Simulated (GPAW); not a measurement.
An input for GPAW 26.7.0 (SiC (F-43m)):

```python
import json
import numpy as np
from gpaw.mpi import world
from gpaw.response.g0w0 import G0W0

gw = G0W0('full.gpw',
    filename='gw',
    kpts=[0, 12],
    bands=(2, 6),
    ecut=105,
    nbands=50,
    integrate_gamma='WS',
    ppa=True,
    xc='rALDA',
    fxc_mode='GWG')
gw.calculate()
res = {mode: {k: v for k, v in r.items() if k != 'sigma_eskwn'}
       for mode, r in gw.all_results.items()}

if world.rank == 0:
    with open('result.json', 'w') as f:
        json.dump(res, f, default=lambda x: x.tolist())
```

```sh
mpirun -n 8 gpaw python run.py
```

The stored states that it reads are on a 6×6×6 mesh. Symmetry: F-43m, No. 216, cubic system. Conventional cell: a = 4.358 Å, b = 4.358 Å, c = 4.358 Å, α = 90.00°, β = 90.00°, γ = 90.00°. Nearest to Si lie 4 C at 1.89 Å. Nearest to C lie 4 Si at 1.89 Å. Farther neighbours are not listed.

**Question.** Estimate wall time and host memory on 8 MPI ranks of Intel Xeon at 2.50GHz (Skylake/Cascade Lake), shared host.

It took 59 s; on shared hardware allow 29 s to 2 min. Peak host memory was 2.5 GiB.

The screening grows as filled bands × empty bands × pairs of k points, times the square of the screening basis for the matrix.

[Paths, hosts, dates, memory and timing lines, banners, echoed tables and standing remarks are left out of the program output.]

[Logs are printed without paths, hosts, clocks, repeated set-up lines and the standing remarks that a program may print on its own settings, such as how far it seeks lower states.]

[Runs of the session that timed out or met a known fault of the program may be left out.]

[Hosts, paths, dates, database ids (printed as entryN), source tags and the programs' standing remarks are cut or masked in the printed files.]
